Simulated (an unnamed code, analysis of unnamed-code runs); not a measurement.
## Migration in CsBr (Pm-3m): V_Cs hop (4.4 Å), charge −1

How high is the barrier when Cs changes place in CsBr (Pm-3m)? The case: V_Cs hop (4.4 Å), charge −1, in a cell of 32 host atoms with 1 Cs taken out.

Program: the unnamed code. Level of theory: plane-wave PAW DFT, PBE; nudged elastic band between two relaxed defect structures at fixed charge in a uniform background. Results are calculated unless marked as measured.

This is a report of a sequence of runs, with most program output left out.

### Step 1. Starting point

The cell holds 31 atoms: 15 Cs and 16 Br. Its edges and angles: a = 12.407 Å, b = 12.407 Å, c = 12.407 Å, α = 60.0°, β = 60.0°, γ = 60.0°. It derives from CsBr (space group Pm-3m). Nearest the centre at fractional (0.625, 0.375, 0.375): Cs18 at 2.19 Å, Br4 at 3.10 Å, Br20 at 3.10 Å, Br23 at 3.10 Å, Br27 at 3.10 Å, Cs6 at 4.90 Å, Cs10 at 4.90 Å, Cs25 at 4.90 Å. The cell carries charge −1.

The cell's shortest repeat is 12.4 Å.

### Step 2. Relaxation of the start point, charge −1

A barrier is counted from a minimum, so both ends are relaxed first. Small random displacements break the symmetry of the ideal sites, so that the defect can distort if it gains by it. The charge of −1 is set by the electron count, and a uniform background keeps the cell neutral.

Input file qm1.start/input.yaml:

```yaml
crystal:
  lattice:
    - [0.0, 8.77293624, 8.77293624]
    - [8.77293624, 0.0, 8.77293624]
    - [8.77293624, 8.77293624, 0.0]
  atoms:
    - { symbol: Cs, position: [0.0, 0.0, 0.0] }
    - { symbol: Cs, position: [0.25, 0.25, 0.25] }
    - { symbol: Br, position: [0.125, 0.125, 0.125] }
    - { symbol: Br, position: [0.375, 0.375, 0.375] }
    - { symbol: Cs, position: [0.0, 0.0, 0.5] }
    - { symbol: Cs, position: [0.25, 0.25, 0.75] }
    - { symbol: Br, position: [0.125, 0.125, 0.625] }
    - { symbol: Br, position: [0.375, 0.375, 0.875] }
[... 19 atom lines left out ...]
    - { symbol: Br, position: [0.875, 0.875, 0.375] }
    - { symbol: Cs, position: [0.75, 0.75, 0.75] }
    - { symbol: Br, position: [0.625, 0.625, 0.625] }
    - { symbol: Br, position: [0.875, 0.875, 0.875] }
total_charge: -1
basis:
  ecutwfc: 420
  xc_grid: 2
hamiltonian:
  xc: pbe
kpoints:
  mp_grid: { grid: [1, 1, 1], shift: [0.25, 0.25, 0.25] }
scf:
  occupations: { method: fixed }
  max_iter: 60
output:
  forces: true
relax:
  f_tol: 0.02
  max_steps: 70
  random_displacement: { amplitude: 0.03, seed: 1011 }
```

Run with:

```bash
$ dft run input.yaml --threads 4 --pin off --max-ram 7536MiB --backend cpu --events-out ev --progress --plain --runs-dir out
```

It took 22 s on 4 threads of Arm Neoverse V2, shared host; peak memory 1.5 GiB.

The steps of the relaxation:

```
step  energy less that of the first step (eV)  largest force component (eV/Å)
   1                                   0.0000                          0.3284
   2                                  -0.2749                          0.1578
   3                                  -0.3486                          0.0138
   4                                  -0.3486                          0.0138
```

The atoms that moved most (Å, from the sites as typed, ahead of the random displacement, the mean shift of all atoms taken out):

```
atom      dx      dy      dz  length
Cs18   0.246  -0.003  -0.003   0.246
Cs14  -0.244   0.001   0.002   0.244
Cs22  -0.003  -0.243   0.003   0.243
 Cs6   0.000   0.003   0.242   0.242
Cs10  -0.001   0.241  -0.005   0.241
Cs26  -0.002   0.002  -0.240   0.240
Br30   0.075   0.072   0.074   0.127
Br23  -0.073   0.073  -0.072   0.126
```

Final coordinates:

```xyz
31
Lattice="0.0000 8.7729 8.7729 8.7729 0.0000 8.7729 8.7729 8.7729 0.0000" Properties=species:S:1:pos:R:3 pbc="T T T"
Cs    0.0034    0.0027    0.0009
Cs    4.3876    4.3896    4.3857
Br    2.1865    2.1848    2.1863
Br    6.5125    6.5104    6.5034
Cs    4.3871    4.3894    0.0002
Cs    8.7753    8.7782    4.6282
Br    6.5889    6.5891    2.1820
Br   11.0410   11.0423    6.5091
Cs    4.3880    0.0034    4.3869
Cs    8.7751    4.6301    8.7676
Br    6.5924    2.1880    6.5872
Br   11.0381    6.5101   11.0348
Cs    8.7780    4.3899    4.3853
Cs   12.9179    8.7768    8.7745
Br   11.0435    6.5113    6.5069
Br   15.3649   10.9574   10.9550
Cs    0.0027    4.3914    4.3849
Cs    4.6351    8.7728    8.7692
Br    2.1918    6.5951    6.5873
Br    6.5080   11.0388   11.0377
Cs    4.3890    8.7740    4.3838
Cs    8.7732   12.9192    8.7754
Br    6.5091   11.0418    6.5071
Br   10.9578   15.3611   10.9570
Cs    4.3897    4.3883    8.7738
Cs    8.7740    8.7781   12.9188
Br    6.5111    6.5088   11.0370
Br   10.9573   10.9629   15.3616
Cs   13.1645   13.1626   13.1601
Br   11.0437   11.0411   11.0391
Br   15.3700   15.3634   15.3616
```

Neighbours of Cs18 at the end:

```
atom  distance (Å)
 Br4         3.712
Br23         3.712
Br27         3.713
Br20         3.713
Br19         3.934
Br28         3.944
Br24         3.945
 Br3         3.945
```

Read from the output:

```yaml
free_energy: -129642.5666 eV
largest_move_from_the_ideal_geometry_of_this_structure_a_common_shift_of_the_far_atoms_taken_out: 0.2524 Å
```

The relaxation gained 0.349 eV and ended with a largest force component of 0.014 eV/Å.

### Step 3. Relaxation of the end point, charge −1

The end point is relaxed in the same cell and settings, so that the two energies compare.

Input file qm1.end/input.yaml:

```yaml
crystal:
  lattice:
    - [0.0, 8.77293624, 8.77293624]
    - [8.77293624, 0.0, 8.77293624]
    - [8.77293624, 8.77293624, 0.0]
  atoms:
    - { symbol: Cs, position: [0.0, 0.0, 0.0] }
    - { symbol: Cs, position: [0.25, 0.25, 0.25] }
[... 1 atom line left out ...]
    - { symbol: Br, position: [0.375, 0.375, 0.375] }
    - { symbol: Cs, position: [0.0, 0.0, 0.5] }
    - { symbol: Cs, position: [0.25, 0.25, 0.75] }
[... 3 atom lines left out ...]
    - { symbol: Cs, position: [0.25, 0.75, 0.25] }
[... 7 atom lines left out ...]
    - { symbol: Cs, position: [0.5, 0.5, 0.5] }
[... 1 atom line left out ...]
    - { symbol: Br, position: [0.875, 0.375, 0.375] }
    - { symbol: Cs, position: [0.5, 0.0, 0.5] }
    - { symbol: Cs, position: [0.75, 0.25, 0.75] }
    - { symbol: Br, position: [0.625, 0.125, 0.625] }
[... 1 atom line left out ...]
    - { symbol: Cs, position: [0.5, 0.5, 0.0] }
    - { symbol: Cs, position: [0.75, 0.75, 0.25] }
    - { symbol: Br, position: [0.625, 0.625, 0.125] }
[... 3 atom lines left out ...]
    - { symbol: Br, position: [0.875, 0.875, 0.875] }
total_charge: -1
basis:
  ecutwfc: 420
  xc_grid: 2
hamiltonian:
  xc: pbe
kpoints:
  mp_grid: { grid: [1, 1, 1], shift: [0.25, 0.25, 0.25] }
scf:
  occupations: { method: fixed }
  max_iter: 60
output:
  forces: true
relax:
  f_tol: 0.02
  max_steps: 70
  random_displacement: { amplitude: 0.03, seed: 1011 }
```

Elapsed: 22 s, on 4 threads; peak memory 1.5 GiB; 85 s of CPU time.

Relaxation path:

```
step  energy less that of the first step (eV)  largest force component (eV/Å)
   1                                   0.0000                          0.3285
   2                                  -0.2893                          0.1573
   3                                  -0.3733                          0.0068
   4                                  -0.3733                          0.0068
```

The atoms that moved most (Å, from the sites as typed, ahead of the random displacement, the mean shift of all atoms taken out):

```
atom      dx      dy      dz  length
 Cs1   0.264   0.000   0.002   0.264
Cs18  -0.262  -0.003  -0.001   0.262
Cs25  -0.002   0.262   0.003   0.262
 Cs9  -0.003   0.000  -0.261   0.261
Cs21   0.000  -0.001   0.260   0.260
 Cs5  -0.002  -0.256   0.002   0.256
Br24  -0.068  -0.067   0.068   0.117
Br28  -0.066   0.067  -0.066   0.115
```

Neighbours of Cs18 at the end:

```
atom  distance (Å)
 Br4         3.696
Br27         3.700
Br20         3.702
Br23         3.702
Br12         3.949
Br15         3.953
 Br8         3.953
Br30         3.958
```

Numbers from this step:

- free energy: -129642.5672 eV
- largest move from the ideal geometry of this structure, a common shift of the far atoms taken out: 0.2658 Å

The relaxation gained 0.373 eV and ended with a largest force component of 0.0068 eV/Å. The end lies within 1 meV of the start.

### Step 4. Nudged elastic band, charge −1

5 movable images are laid between the ends on a pair-potential path, which keeps atoms from colliding in the first guess. Each image feels the true force across the path and a spring force along it. The highest image is set to climb to the top of the path.

This step: plane-wave PAW DFT, PBE; nudged elastic band between two relaxed defect structures at fixed charge in a uniform background.

Input file qm1.neb/input.yaml:

```yaml
crystal:
  lattice:
    - [0.0, 8.77293624, 8.77293624]
    - [8.77293624, 0.0, 8.77293624]
    - [8.77293624, 8.77293624, 0.0]
  atoms:
    - { symbol: Cs, position: [1.555e-05, 8.968e-05, 0.00029734] }
    - { symbol: Cs, position: [0.25007363, 0.24984271, 0.25028187] }
    - { symbol: Br, position: [0.12450795, 0.12470417, 0.12452516] }
    - { symbol: Br, position: [0.37052566, 0.37077501, 0.37156966] }
    - { symbol: Cs, position: [0.00014724, -0.00012414, 0.50019202] }
    - { symbol: Cs, position: [0.26394454, 0.26360757, 0.73666009] }
    - { symbol: Br, position: [0.12437189, 0.12434491, 0.62670129] }
    - { symbol: Br, position: [0.37104936, 0.3709035, 0.88762585] }
    - { symbol: Cs, position: [0.00013073, 0.49992408, 0.00025337] }
    - { symbol: Cs, position: [0.26345952, 0.73592967, 0.26431285] }
    - { symbol: Br, position: [0.12440755, 0.62645127, 0.12499427] }
    - { symbol: Br, position: [0.37084537, 0.88697492, 0.37122562] }
    - { symbol: Cs, position: [-0.00016061, 0.50002236, 0.50055394] }
    - { symbol: Cs, position: [0.2640767, 0.73610595, 0.73636238] }
    - { symbol: Br, position: [0.11254225, 0.62915505, 0.62965675] }
    - { symbol: Br, position: [0.37316609, 0.8755635, 0.87583087] }
    - { symbol: Cs, position: [0.50003745, -0.00021077, 0.00052151] }
    - { symbol: Cs, position: [0.73561105, 0.26396794, 0.2643735] }
    - { symbol: Br, position: [0.62639417, 0.12447564, 0.12536496] }
    - { symbol: Br, position: [0.88730092, 0.37085132, 0.37097593] }
    - { symbol: Cs, position: [0.49975744, -6.509e-05, 0.50035828] }
    - { symbol: Cs, position: [0.73643442, 0.2638425, 0.73618875] }
    - { symbol: Br, position: [0.62919654, 0.11252825, 0.62942897] }
    - { symbol: Br, position: [0.87544032, 0.37351958, 0.8755264] }
    - { symbol: Cs, position: [0.49996995, 0.50013085, 0.00024322] }
    - { symbol: Cs, position: [0.73651803, 0.73605647, 0.26406819] }
    - { symbol: Br, position: [0.6289029, 0.62916766, 0.11301536] }
    - { symbol: Br, position: [0.87583269, 0.87519111, 0.37379328] }
    - { symbol: Cs, position: [0.74992677, 0.75015067, 0.7504318] }
    - { symbol: Br, position: [0.62900671, 0.62930406, 0.62953806] }
    - { symbol: Br, position: [0.87513137, 0.87588832, 0.87609274] }
total_charge: -1
basis:
  ecutwfc: 420
  xc_grid: 2
hamiltonian:
  xc: pbe
kpoints:
  mp_grid: { grid: [1, 1, 1], shift: [0.25, 0.25, 0.25] }
scf:
  occupations: { method: fixed }
  max_iter: 60
output:
  forces: true
neb:
  images: 5
  f_tol: 0.05
  climbing: true
  initial_path: idpp
  max_iterations: 45
  order_check: false
  final_atoms:
    - { symbol: Cs, position: [-0.0144195, 0.0151776, 0.01424081] }
    - { symbol: Cs, position: [0.25066045, 0.25015711, 0.24913517] }
[... 1 atom line left out ...]
    - { symbol: Br, position: [0.36413913, 0.37878503, 0.37827451] }
[... 1 atom line left out ...]
    - { symbol: Cs, position: [0.25061837, 0.24980166, 0.74933237] }
[... 2 atom lines left out ...]
    - { symbol: Cs, position: [-0.01420371, 0.48496327, 0.01402373] }
    - { symbol: Cs, position: [0.25030389, 0.74989711, 0.24931307] }
[... 7 atom lines left out ...]
    - { symbol: Cs, position: [0.51515365, 0.48520943, 0.48426963] }
[... 1 atom line left out ...]
    - { symbol: Br, position: [0.8792204, 0.37895331, 0.3779186] }
    - { symbol: Cs, position: [0.51526864, 0.01492631, 0.48439153] }
    - { symbol: Cs, position: [0.75057613, 0.25009737, 0.74902406] }
    - { symbol: Br, position: [0.62178417, 0.12110351, 0.63560544] }
[... 1 atom line left out ...]
    - { symbol: Cs, position: [0.51566902, 0.48520591, 0.01394454] }
    - { symbol: Cs, position: [0.75074321, 0.74984748, 0.24930349] }
    - { symbol: Br, position: [0.62163583, 0.63634437, 0.12039719] }
[... 3 atom lines left out ...]
    - { symbol: Br, position: [0.87638891, 0.87495918, 0.87399919] }
```

The job ended after 3.6 min (4 threads; peak memory 4.2 GiB; 10 min of CPU time).

The path, image by image:

```
image  path (Å)  energy (eV)    Cs18: x, y, z (Å)
    0     0.000       0.0000  4.635, 8.773, 8.769
    1     0.671       0.0809  5.264, 8.798, 8.786
    2     1.343       0.2491  5.909, 8.798, 8.788
    3     2.023       0.3354  6.579, 8.775, 8.776
    4     2.701       0.2498  7.243, 8.796, 8.790
    5     3.370       0.0822  7.886, 8.795, 8.791
    6     4.039      -0.0006  8.505, 8.768, 8.776
```

This step gave:

```
free energy      : -129642.2312 eV
barrier forward  : 0.3354 eV
barrier backward : 0.3360 eV
end less start   : -5.98e-4 eV
hop length       : 3.870 Å
```

Track of the atom that was set to move:

```
image  x (Å)  y (Å)  z (Å)  nearest neighbour  distance (Å)
    0  4.635  8.773  8.769                 Br         3.712
    1  5.264  8.798  8.786                 Br           3.5
    2  5.909  8.798  8.788                 Br         3.395
    3  6.579  8.775  8.776                 Br         3.386
    4  7.243  8.796   8.79                 Br         3.394
    5  7.886  8.795  8.791                 Br         3.498
    6  8.505  8.768  8.776                 Br         3.696
```

The band met its tolerance of 0.05 eV/Å after 4 iterations, with image 3 on top (the start counts as 0). Cs18, which moves farthest between the ends, has 8 Br at 3.71 to 3.95 Å nearest at the start and 4 Br at 3.39 Å at the top.

### Step 5. Single point at the start point, HSE06

A whole band with exact exchange would cost too much, so three single points on the path found stand in. The start is shown; top and end are run alike.

This step: plane-wave PAW DFT, HSE06; single point of a defect supercell on a structure of the PBE path.

Input file qm1.start.hse06/input.yaml:

```yaml
crystal:
  lattice:
    - [0.0, 8.77293624, 8.77293624]
    - [8.77293624, 0.0, 8.77293624]
    - [8.77293624, 8.77293624, 0.0]
  atoms:
    - { symbol: Cs, position: [1.555e-05, 8.968e-05, 0.00029734] }
    - { symbol: Cs, position: [0.25007363, 0.24984271, 0.25028187] }
[... 1 atom line left out ...]
    - { symbol: Br, position: [0.37052566, 0.37077501, 0.37156966] }
[... 1 atom line left out ...]
    - { symbol: Cs, position: [0.26394454, 0.26360757, 0.73666009] }
[... 2 atom lines left out ...]
    - { symbol: Cs, position: [0.00013073, 0.49992408, 0.00025337] }
    - { symbol: Cs, position: [0.26345952, 0.73592967, 0.26431285] }
[... 7 atom lines left out ...]
    - { symbol: Cs, position: [0.73561105, 0.26396794, 0.2643735] }
[... 1 atom line left out ...]
    - { symbol: Br, position: [0.88730092, 0.37085132, 0.37097593] }
    - { symbol: Cs, position: [0.49975744, -6.509e-05, 0.50035828] }
    - { symbol: Cs, position: [0.73643442, 0.2638425, 0.73618875] }
    - { symbol: Br, position: [0.62919654, 0.11252825, 0.62942897] }
[... 1 atom line left out ...]
    - { symbol: Cs, position: [0.49996995, 0.50013085, 0.00024322] }
    - { symbol: Cs, position: [0.73651803, 0.73605647, 0.26406819] }
    - { symbol: Br, position: [0.6289029, 0.62916766, 0.11301536] }
[... 3 atom lines left out ...]
    - { symbol: Br, position: [0.87513137, 0.87588832, 0.87609274] }
total_charge: -1
basis:
  ecutwfc: 420
  xc_grid: 2
hamiltonian:
  xc: hse06
kpoints:
  mp_grid: { grid: [1, 1, 1], shift: [0.25, 0.25, 0.25] }
scf:
  occupations: { method: fixed }
  max_iter: 60
output:
  forces: true
  eigenvalues: true
checkpoint:
  write: "../qm1.start.hse06.run"
  compress: false
  write_wavefunctions: false
  write_every: 100000
```

It took 2.1 min on 4 threads; peak memory 2.6 GiB; 8 min of CPU time.

Read from the output:

```yaml
free_energy: -129749.1919 eV
```

### Step 6. Barrier from single points, HSE06

Analysis of the runs above: barrier from HSE06 single points on the PBE path.

It gives:

```yaml
barrier_forward: 0.3282 eV
barrier_backward: 0.3279 eV
end_less_start: 3.13e-4 eV
```

This gives 0.328 eV against the band's 0.335 eV.

### Step 7. Band with another choice: one image

One climbing image is the cheapest guess at the top.

This step: plane-wave PAW DFT, PBE; nudged elastic band between two relaxed defect structures at fixed charge in a uniform background.

qm1.try0/input.yaml, as its differences from qm1.neb/input.yaml of step 4:

```diff
@@ -51,3 +51,3 @@
 neb:
-  images: 5
+  images: 1
   f_tol: 0.05
@@ -55,3 +55,3 @@
   initial_path: idpp
-  max_iterations: 45
+  max_iterations: 30
   order_check: false
```

Wall time 61 s (4 threads); peak memory 1.7 GiB.

The run converged with other settings, drawn as a test and not checked for convergence; the results below rest on the first set.

What was changed: one image.

Its highest image lies 0.34 eV above the start; the sound band gave 0.34 eV.

Here the change did no harm: 0.336 eV against the band's 0.335 eV.

### Step 8. What came out

| Item | Value |
| --- | --- |
| barrier forward | 0.34 eV |
| barrier backward | 0.34 eV |
| end less start | 0.00 eV |
| hop length | 3.87 Å |
| band iterations, as the log counts them | 4 |
| barrier from single points, HSE06 | 0.33 eV |

**Reading.** The top of the band lies 0.34 eV above the start and 0.34 eV above the end, which are alike in energy and neighbours. With an assumed prefactor of 1e13 per second it gives one hop a second along this one path at about 130 K; whether such hops link up through the crystal wasn't checked. At the top Cs18 stands 3.39 Å from its nearest Br, 0.33 Å closer than at the start. Across functionals on this path (PBE 0.335 and HSE06 0.328 eV) the forward values spread by 0.007 eV. The order of the top as a saddle was not checked for all atoms, so a bent path could be lower. No image-charge correction is applied; it largely cancels along a path if the charge stays localised alike. Limits: one k-point off the zone centre stands for the whole zone; spin–orbit coupling, which can matter with heavy atoms, is left out.

[Logs are printed without paths, hosts, clocks, repeated set-up lines and the standing remarks that a program may print on its own settings, such as how far it seeks lower states.]

[Hosts, paths, dates, database ids (printed as entryN), source tags and the programs' standing remarks are cut or masked in the printed files.]
